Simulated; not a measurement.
**Straining SiO2 (P3_221): density functionals against G0W0**

Does the cheap functional get the change of gap under strain right for SiO2 (P3_221)?

Method: a semilocal functional, HSE06 and G0W0, plane waves, PAW.

Most raw output is cut from this account.

### 1. The structure

Symmetry: P3_221, No. 154, trigonal system. Conventional cell: a = 4.916 Å, b = 4.916 Å, c = 5.408 Å, α = 90.00°, β = 90.00°, γ = 120.00°. Nearest to Si lie 4 O at 1.62 to 1.63 Å. Nearest to O lie 2 Si at 1.62 to 1.63 Å. Farther neighbours and most contacts between anions are not listed.

The cell is from the Crystallography Open Database; the positions were relaxed with PBE.

### 2. Unstrained: PBE

This step: DFT, PBE, plane waves, PAW; PAW set soft_1.

input.yaml

```yaml
crystal:
  lattice:
    - [4.91636, 0.0, 0.0]
    - [-2.45818, 4.2576926541, 0.0]
    - [0.0, 0.0, 5.4084]
  atoms:
    - { symbol: Si, position: [0.465838332, 0.0, 0.6666666667] }
    - { symbol: Si, position: [0.0, 0.465838332, 0.3333333333] }
    - { symbol: Si, position: [0.534161668, 0.534161668, 0.0] }
    - { symbol: O, position: [0.4101557542, 0.274363101, 0.7792852257] }
    - { symbol: O, position: [0.725636899, 0.1357926532, 0.4459518924] }
    - { symbol: O, position: [0.8642073468, 0.5898442458, 0.1126185591] }
    - { symbol: O, position: [0.274363101, 0.4101557542, 0.2207147743] }
    - { symbol: O, position: [0.1357926532, 0.725636899, 0.5540481076] }
    - { symbol: O, position: [0.5898442458, 0.8642073468, 0.8873814409] }
kpoints:
  mp_grid: { grid: [6, 6, 4] }
  band_path:
    path:
      - [0.0, 0.0, 0.0]
      - [0.5, 0.0, 0.0]
      - [0.33333333, 0.33333333, 0.0]
      - [0.0, 0.0, 0.5]
      - [0.5, 0.0, 0.5]
      - [0.33333333, 0.33333333, 0.5]
      - [0.0, 0.0, 0.05]
    npoints: 1
hamiltonian:
  xc: pbe
  pseudopotentials: { kind: paw, paw: { folder: soft_1 } }
scf:
  occupations: { method: fermi_dirac, width: 0.02 }
  n_extra_bands: 7
output:
  eigenvalues: true
```

Run with:

```bash
$ dft run input.yaml --threads 3 --pin off --max-ram 92160MiB --backend cuda --events-out ev --progress --plain --runs-dir out --devices 1 --max-vram 13GiB
```

Run time: 10 s. Hardware: 1 × NVIDIA H100 80GB HBM3 (shared by 6 runs) with 3 threads of AMD EPYC 7R13 (Zen 3), shared host; peak memory 0.9 GiB.

This step gave:

- gap: 5.846 eV
- valence top at: K
- conduction bottom at: Γ
- least direct gap: 6.114 eV

The gap is indirect, with the least direct gap 0.27 eV higher.

### 3. Unstrained: G0W0

G0W0 replaces the xc potential by the self-energy, built once from these orbitals. Only a window of levels is corrected, while the sums run over the empty bands that the input names. This step takes PAW set soft_1 files.

This step: G0W0 on PBE, plane waves, PAW; PAW set soft_1.

input.yaml, the sections that differ from step 2:

```yaml
kpoints:
  mp_grid: { grid: [6, 6, 2] }
scf:
  occupations: { method: fixed }
gw:
  n_empty_bands: 425
  ecut_chi: 140
  qp_bands: [v3, c3]
  qp_kpoints: band_edges
  screening: { model: contour_deformation }
# crystal, hamiltonian: as in step 2
# output: removed
```

Elapsed: 40 s, on 1 × NVIDIA H100 80GB HBM3 (shared by 6 runs) with 3 threads; peak memory 1.7 GiB; 51 s of CPU time.

Numbers from this step:

```yaml
bands_summed: 449
rpa_eps_infinity_on_this_mesh_eigenvalues: 2.382, 2.382, 2.416
plane_waves_in_the_screening_matrix: 419
q_points_in_the_mesh: 72
g0w0_gap_on_the_mesh: 8.770 eV
k_of_the_valence_top: 0.3333, 0.3333, 0
k_of_the_conduction_bottom: 0, 0, 0
starting_gap_on_the_mesh: 5.846 eV
z_at_the_valence_top: 0.8044
z_at_the_conduction_bottom: 0.8628
least_direct_g0w0_gap_on_the_computed_points: 9.100 eV
```

The gap on the mesh goes from 5.85 eV to 8.77 eV, a correction of +2.92 eV. Between the two edge states, bare exchange in place of the xc potential would open the gap by 10.59 eV, and correlation takes back 7.67 eV.

### 4. Unstrained: HSE06

The screened hybrid is the usual rung above semilocal functionals: a quarter of exact exchange, cut off beyond a few ångström.

This step: DFT, HSE06, plane waves, PAW; PAW set soft_1.

input.yaml: that of step 3 with these lines changed.

```diff
@@ -17,4 +17,14 @@
   mp_grid: { grid: [6, 6, 2] }
+  band_path:
+    path:
+      - [0.0, 0.0, 0.0]
+      - [0.5, 0.0, 0.0]
+      - [0.33333333, 0.33333333, 0.0]
+      - [0.0, 0.0, 0.5]
+      - [0.5, 0.0, 0.5]
+      - [0.33333333, 0.33333333, 0.5]
+      - [0.0, 0.0, 0.05]
+    npoints: 1
 hamiltonian:
-  xc: pbe
+  xc: hse06
   pseudopotentials: { kind: paw, paw: { folder: soft_1 } }
@@ -22,7 +32,8 @@
   occupations: { method: fixed }
-gw:
-  n_empty_bands: 425
-  ecut_chi: 140
-  qp_bands: [v3, c3]
-  qp_kpoints: band_edges
-  screening: { model: contour_deformation }
+  n_extra_bands: 7
+output:
+  eigenvalues: true
+  write_density: true
+  write_potential: true
+  elf: true
+  volumetric_format: npy
```

The job ended after 30 s (1 × NVIDIA H100 80GB HBM3 (shared by 6 runs) with 3 threads; peak memory 1.4 GiB; 33 s of CPU time).

This step gave:

```
gap                     : 7.695 eV
valence top at          : K
conduction bottom at    : Γ
least direct gap        : 7.973 eV
exact-exchange fraction : 0.25
```

The gap stands +1.85 eV against PBE.

### 5. Hydrostatic +1.0 %: PBE

This step: DFT, PBE, plane waves, PAW; PAW set soft_1.

The cell differs from the one that the last finished run ended in (a 4.916 → 4.966 Å, b 4.916 → 4.966 Å, c 5.408 → 5.462 Å).

input.yaml

```yaml
crystal:
  lattice:
    - [4.9655236, 0.0, 0.0]
    - [-2.4827618, 4.3002695807, 0.0]
    - [0.0, 0.0, 5.462484]
  atoms:
    - { symbol: Si, position: [0.4710425155, 0.0, 0.6666666667] }
    - { symbol: Si, position: [0.0, 0.4710425155, 0.3333333333] }
    - { symbol: Si, position: [0.5289574845, 0.5289574845, 0.0] }
    - { symbol: O, position: [0.4121250295, 0.2656777498, 0.7862798796] }
    - { symbol: O, position: [0.7343222502, 0.1464472797, 0.4529465463] }
    - { symbol: O, position: [0.8535527203, 0.5878749705, 0.119613213] }
    - { symbol: O, position: [0.2656777498, 0.4121250295, 0.2137201204] }
    - { symbol: O, position: [0.1464472797, 0.7343222502, 0.5470534537] }
    - { symbol: O, position: [0.5878749705, 0.8535527203, 0.880386787] }
kpoints:
  mp_grid: { grid: [6, 6, 4] }
  band_path:
    path:
      - [0.0, 0.0, 0.0]
      - [0.5, 0.0, 0.0]
      - [0.33333333, 0.33333333, 0.0]
      - [0.0, 0.0, 0.5]
      - [0.5, 0.0, 0.5]
      - [0.33333333, 0.33333333, 0.5]
      - [0.0, 0.0, 0.05]
    npoints: 1
hamiltonian:
  xc: pbe
  pseudopotentials: { kind: paw, paw: { folder: soft_1 } }
scf:
  occupations: { method: fermi_dirac, width: 0.02 }
  n_extra_bands: 7
output:
  eigenvalues: true
  write_density: true
  write_potential: true
  elf: true
  volumetric_format: npy
```

The job ended after 11 s (1 × NVIDIA H100 80GB HBM3 (shared by 6 runs) with 3 threads; peak memory 0.9 GiB; 6 s of CPU time).

Numbers from this step:

```
gap                  : 5.767 eV
valence top at       : K
conduction bottom at : Γ
least direct gap     : 6.051 eV
```

The gap is indirect, with the least direct gap 0.28 eV higher.

### 6. Hydrostatic +1.0 %: G0W0

This step: G0W0 on PBE, plane waves, PAW; PAW set soft_1.

input.yaml, the sections that differ from step 5:

```yaml
kpoints:
  mp_grid: { grid: [6, 6, 2] }
scf:
  occupations: { method: fixed }
gw:
  n_empty_bands: 425
  ecut_chi: 140
  qp_bands: [v3, c3]
  qp_kpoints: band_edges
  screening: { model: contour_deformation }
# crystal, hamiltonian: as in step 5
# output: removed
```

Elapsed: 63 s, on 1 × NVIDIA H100 80GB HBM3 (shared by 6 runs) with 3 threads; peak memory 1.7 GiB.

This step gave:

```
bands summed                                 : 449
RPA ε∞ on this mesh (eigenvalues)            : 2.346, 2.346, 2.378
plane waves in the screening matrix          : 443
G0W0 gap on the mesh                         : 8.692 eV
k of the valence top                         : 0.3333, 0.3333, 0
k of the conduction bottom                   : 0, 0, 0
starting gap on the mesh                     : 5.767 eV
least direct G0W0 gap on the computed points : 9.055 eV
```

The gap on the mesh goes from 5.77 eV to 8.69 eV, a correction of +2.93 eV. Between the two edge states, bare exchange in place of the xc potential would open the gap by 10.53 eV, and correlation takes back 7.60 eV.

### 7. Hydrostatic +1.0 %: HSE06

This step: DFT, HSE06, plane waves, PAW; PAW set soft_1.

input.yaml: that of step 6 with these lines changed.

```diff
@@ -17,4 +17,14 @@
   mp_grid: { grid: [6, 6, 2] }
+  band_path:
+    path:
+      - [0.0, 0.0, 0.0]
+      - [0.5, 0.0, 0.0]
+      - [0.33333333, 0.33333333, 0.0]
+      - [0.0, 0.0, 0.5]
+      - [0.5, 0.0, 0.5]
+      - [0.33333333, 0.33333333, 0.5]
+      - [0.0, 0.0, 0.05]
+    npoints: 1
 hamiltonian:
-  xc: pbe
+  xc: hse06
   pseudopotentials: { kind: paw, paw: { folder: soft_1 } }
@@ -22,7 +32,8 @@
   occupations: { method: fixed }
-gw:
-  n_empty_bands: 425
-  ecut_chi: 140
-  qp_bands: [v3, c3]
-  qp_kpoints: band_edges
-  screening: { model: contour_deformation }
+  n_extra_bands: 7
+output:
+  eigenvalues: true
+  write_density: true
+  write_potential: true
+  elf: true
+  volumetric_format: npy
```

Wall time 43 s (1 × NVIDIA H100 80GB HBM3 (shared by 6 runs) with 3 threads); peak memory 1.4 GiB; 40 s of CPU time.

This step gave:

| Item | Value |
| --- | --- |
| gap | 7.603 eV |
| valence top at | K |
| conduction bottom at | Γ |
| least direct gap | 7.897 eV |

The gap stands +1.84 eV against PBE.

### 8. Hydrostatic -2.0 %: PBE

This step: DFT, PBE, plane waves, PAW; PAW set soft_1.

The cell differs from the one that the last finished run ended in (a 4.966 → 4.818 Å, b 4.966 → 4.818 Å, c 5.462 → 5.300 Å).

input.yaml

```yaml
crystal:
  lattice:
    - [4.8180328, 0.0, 0.0]
    - [-2.4090164, 4.172538801, 0.0]
    - [0.0, 0.0, 5.300232]
  atoms:
    - { symbol: Si, position: [0.4571716526, 0.0, 0.6666666667] }
    - { symbol: Si, position: [0.0, 0.4571716526, 0.3333333333] }
    - { symbol: Si, position: [0.5428283474, 0.5428283474, 0.0] }
    - { symbol: O, position: [0.4048989326, 0.2875055938, 0.7684871814] }
    - { symbol: O, position: [0.7124944062, 0.1173933388, 0.4351538481] }
    - { symbol: O, position: [0.8826066612, 0.5951010674, 0.1018205148] }
    - { symbol: O, position: [0.2875055938, 0.4048989326, 0.2315128186] }
    - { symbol: O, position: [0.1173933388, 0.7124944062, 0.5648461519] }
    - { symbol: O, position: [0.5951010674, 0.8826066612, 0.8981794852] }
kpoints:
  mp_grid: { grid: [6, 6, 4] }
  band_path:
    path:
      - [0.0, 0.0, 0.0]
      - [0.5, 0.0, 0.0]
      - [0.33333333, 0.33333333, 0.0]
      - [0.0, 0.0, 0.5]
      - [0.5, 0.0, 0.5]
      - [0.33333333, 0.33333333, 0.5]
      - [0.0, 0.0, 0.05]
    npoints: 1
hamiltonian:
  xc: pbe
  pseudopotentials: { kind: paw, paw: { folder: soft_1 } }
scf:
  occupations: { method: fermi_dirac, width: 0.02 }
  n_extra_bands: 7
output:
  eigenvalues: true
  write_density: true
  write_potential: true
  elf: true
  volumetric_format: npy
```

The job ended after 12 s (1 × NVIDIA H100 80GB HBM3 (shared by 6 runs) with 3 threads; peak memory 0.89 GiB).

This step gave:

```yaml
gap: 6.022 eV
valence_top_at: K
conduction_bottom_at: Γ
least_direct_gap: 6.242 eV
```

The gap is indirect, with the least direct gap 0.22 eV higher.

### 9. Hydrostatic -2.0 %: G0W0

This step: G0W0 on PBE, plane waves, PAW; PAW set soft_1.

input.yaml, the sections that differ from step 8:

```yaml
kpoints:
  mp_grid: { grid: [6, 6, 2] }
scf:
  occupations: { method: fixed }
gw:
  n_empty_bands: 425
  ecut_chi: 140
  qp_bands: [v3, c3]
  qp_kpoints: band_edges
  screening: { model: contour_deformation }
# crystal, hamiltonian: as in step 8
# output: removed
```

Wall time 68 s (1 × NVIDIA H100 80GB HBM3 (shared by 6 runs) with 3 threads); peak memory 1.6 GiB; 1.7 min of CPU time.

This step gave:

- bands summed: 449
- RPA ε∞ on this mesh (eigenvalues): 2.458, 2.458, 2.493
- plane waves in the screening matrix: 395
- G0W0 gap on the mesh: 8.939 eV
- k of the valence top: 0.3333, 0.3333, 0
- k of the conduction bottom: 0, 0, 0
- starting gap on the mesh: 6.022 eV
- least direct G0W0 gap on the computed points: 9.203 eV

The gap on the mesh goes from 6.02 eV to 8.94 eV, a correction of +2.92 eV. Between the two edge states, bare exchange in place of the xc potential would open the gap by 10.71 eV, and correlation takes back 7.80 eV.

### 10. Hydrostatic -2.0 %: HSE06

This step: DFT, HSE06, plane waves, PAW; PAW set soft_1.

input.yaml: that of step 9 with these lines changed.

```diff
@@ -17,4 +17,14 @@
   mp_grid: { grid: [6, 6, 2] }
+  band_path:
+    path:
+      - [0.0, 0.0, 0.0]
+      - [0.5, 0.0, 0.0]
+      - [0.33333333, 0.33333333, 0.0]
+      - [0.0, 0.0, 0.5]
+      - [0.5, 0.0, 0.5]
+      - [0.33333333, 0.33333333, 0.5]
+      - [0.0, 0.0, 0.05]
+    npoints: 1
 hamiltonian:
-  xc: pbe
+  xc: hse06
   pseudopotentials: { kind: paw, paw: { folder: soft_1 } }
@@ -22,7 +32,4 @@
   occupations: { method: fixed }
-gw:
-  n_empty_bands: 425
-  ecut_chi: 140
-  qp_bands: [v3, c3]
-  qp_kpoints: band_edges
-  screening: { model: contour_deformation }
+  n_extra_bands: 7
+output:
+  eigenvalues: true
```

Wall time 38 s (1 × NVIDIA H100 80GB HBM3 (shared by 6 runs) with 3 threads); peak memory 1.4 GiB; 45 s of CPU time.

Numbers from this step:

| Property | Result |
| --- | --- |
| gap | 7.895 eV |
| valence top at | K |
| conduction bottom at | Γ |
| least direct gap | 8.128 eV |

The gap stands +1.87 eV against PBE.

### 11. Uniaxial along z -3.0 %: PBE

This step: DFT, PBE, plane waves, PAW; PAW set soft_1.

The cell differs from the one that the last finished run ended in (a 4.818 → 4.916 Å, b 4.818 → 4.916 Å, c 5.300 → 5.246 Å).

input.yaml

```yaml
crystal:
  lattice:
    - [4.91636, 0.0, 0.0]
    - [-2.45818, 4.2576926541, 0.0]
    - [0.0, 0.0, 5.246148]
  atoms:
    - { symbol: Si, position: [0.461255474, 0.0, 0.6666666667] }
    - { symbol: Si, position: [0.0, 0.461255474, 0.3333333333] }
    - { symbol: Si, position: [0.538744526, 0.538744526, 0.0] }
    - { symbol: O, position: [0.4081097269, 0.2798595855, 0.7721837826] }
    - { symbol: O, position: [0.7201404145, 0.1282501414, 0.4388504492] }
    - { symbol: O, position: [0.8717498586, 0.5918902731, 0.1055171159] }
    - { symbol: O, position: [0.2798595855, 0.4081097269, 0.2278162174] }
    - { symbol: O, position: [0.1282501414, 0.7201404145, 0.5611495508] }
    - { symbol: O, position: [0.5918902731, 0.8717498586, 0.8944828841] }
kpoints:
  mp_grid: { grid: [6, 6, 4] }
  band_path:
    path:
      - [0.0, 0.0, 0.0]
      - [0.5, 0.0, 0.0]
      - [0.33333333, 0.33333333, 0.0]
      - [0.0, 0.0, 0.5]
      - [0.5, 0.0, 0.5]
      - [0.33333333, 0.33333333, 0.5]
      - [0.0, 0.0, 0.05]
    npoints: 1
hamiltonian:
  xc: pbe
  pseudopotentials: { kind: paw, paw: { folder: soft_1 } }
scf:
  occupations: { method: fermi_dirac, width: 0.02 }
  n_extra_bands: 7
output:
  eigenvalues: true
```

It took 10 s on 1 × NVIDIA H100 80GB HBM3 (shared by 6 runs) with 3 threads; peak memory 0.89 GiB; 5.4 s of CPU time.

This step gave:

- gap: 5.905 eV
- valence top at: K
- conduction bottom at: Γ
- least direct gap: 6.171 eV

The gap is indirect, with the least direct gap 0.27 eV higher.

### 12. Uniaxial along z -3.0 %: G0W0

This step: G0W0 on PBE, plane waves, PAW; PAW set soft_1.

input.yaml, the sections that differ from step 11:

```yaml
kpoints:
  mp_grid: { grid: [6, 6, 2] }
scf:
  occupations: { method: fixed }
gw:
  n_empty_bands: 425
  ecut_chi: 140
  qp_bands: [v3, c3]
  qp_kpoints: band_edges
  screening: { model: contour_deformation }
# crystal, hamiltonian: as in step 11
# output: removed
```

Wall time 48 s (1 × NVIDIA H100 80GB HBM3 (shared by 6 runs) with 3 threads); peak memory 1.7 GiB; 72 s of CPU time.

This step gave:

* bands summed: 449
* RPA ε∞ on this mesh (eigenvalues): 2.426, 2.426, 2.434
* plane waves in the screening matrix: 407
* G0W0 gap on the mesh: 8.822 eV
* k of the valence top: 0.3333, 0.3333, 0
* k of the conduction bottom: 0, 0, 0
* starting gap on the mesh: 5.905 eV
* least direct G0W0 gap on the computed points: 9.145 eV

The gap on the mesh goes from 5.91 eV to 8.82 eV, a correction of +2.92 eV. Between the two edge states, bare exchange in place of the xc potential would open the gap by 10.64 eV, and correlation takes back 7.73 eV.

### 13. Uniaxial along z -3.0 %: HSE06

This step: DFT, HSE06, plane waves, PAW; PAW set soft_1.

input.yaml: that of step 12 with these lines changed.

```diff
@@ -17,4 +17,14 @@
   mp_grid: { grid: [6, 6, 2] }
+  band_path:
+    path:
+      - [0.0, 0.0, 0.0]
+      - [0.5, 0.0, 0.0]
+      - [0.33333333, 0.33333333, 0.0]
+      - [0.0, 0.0, 0.5]
+      - [0.5, 0.0, 0.5]
+      - [0.33333333, 0.33333333, 0.5]
+      - [0.0, 0.0, 0.05]
+    npoints: 1
 hamiltonian:
-  xc: pbe
+  xc: hse06
   pseudopotentials: { kind: paw, paw: { folder: soft_1 } }
@@ -22,7 +32,4 @@
   occupations: { method: fixed }
-gw:
-  n_empty_bands: 425
-  ecut_chi: 140
-  qp_bands: [v3, c3]
-  qp_kpoints: band_edges
-  screening: { model: contour_deformation }
+  n_extra_bands: 7
+output:
+  eigenvalues: true
```

It took 25 s on 1 × NVIDIA H100 80GB HBM3 (shared by 6 runs) with 3 threads; peak memory 1.4 GiB; 28 s of CPU time.

This step gave:

- gap: 7.765 eV
- valence top at: K
- conduction bottom at: Γ
- least direct gap: 8.040 eV

The gap stands +1.86 eV against PBE.

### 14. Biaxial in xy -1.5 %: PBE

This step: DFT, PBE, plane waves, PAW; PAW set soft_1.

The cell differs from the one that the last finished run ended in (a 4.916 → 4.843 Å, b 4.916 → 4.843 Å, c 5.246 → 5.408 Å).

input.yaml

```yaml
crystal:
  lattice:
    - [4.8426146, 0.0, 0.0]
    - [-2.4213073, 4.1938272643, 0.0]
    - [0.0, 0.0, 5.4084]
  atoms:
    - { symbol: Si, position: [0.46157533, 0.0, 0.6666666667] }
    - { symbol: Si, position: [0.0, 0.46157533, 0.3333333333] }
    - { symbol: Si, position: [0.53842467, 0.53842467, 0.0] }
    - { symbol: O, position: [0.4072035779, 0.2817777129, 0.7743310088] }
    - { symbol: O, position: [0.7182222871, 0.125425865, 0.4409976755] }
    - { symbol: O, position: [0.874574135, 0.5927964221, 0.1076643421] }
    - { symbol: O, position: [0.2817777129, 0.4072035779, 0.2256689912] }
    - { symbol: O, position: [0.125425865, 0.7182222871, 0.5590023245] }
    - { symbol: O, position: [0.5927964221, 0.874574135, 0.8923356579] }
kpoints:
  mp_grid: { grid: [6, 6, 4] }
  band_path:
    path:
      - [0.0, 0.0, 0.0]
      - [0.5, 0.0, 0.0]
      - [0.33333333, 0.33333333, 0.0]
      - [0.0, 0.0, 0.5]
      - [0.5, 0.0, 0.5]
      - [0.33333333, 0.33333333, 0.5]
      - [0.0, 0.0, 0.05]
    npoints: 1
hamiltonian:
  xc: pbe
  pseudopotentials: { kind: paw, paw: { folder: soft_1 } }
scf:
  occupations: { method: fermi_dirac, width: 0.02 }
  n_extra_bands: 7
output:
  eigenvalues: true
  write_density: true
  write_potential: true
  elf: true
  volumetric_format: npy
```

It took 5.5 s on 1 × NVIDIA H100 80GB HBM3 (shared by 6 runs) with 3 threads; peak memory 0.9 GiB.

Numbers from this step:

- gap: 5.938 eV
- valence top at: K
- conduction bottom at: Γ
- least direct gap: 6.176 eV

The gap is indirect, with the least direct gap 0.24 eV higher.

[end of part 1 of 2]

[Paths, hosts, dates, memory and timing lines, banners, echoed tables and standing remarks are left out of the program output.]

[Logs are printed without paths, hosts, clocks, repeated set-up lines and the standing remarks that a program may print on its own settings, such as how far it seeks lower states.]

[Runs of the session that timed out or met a known fault of the program may be left out.]

[Cells called generated may have been cut or substituted from an entry of the Crystallography Open Database or the Materials Project.]

[Hosts, paths, dates, database ids (printed as entryN), source tags and the programs' standing remarks are cut or masked in the printed files.]
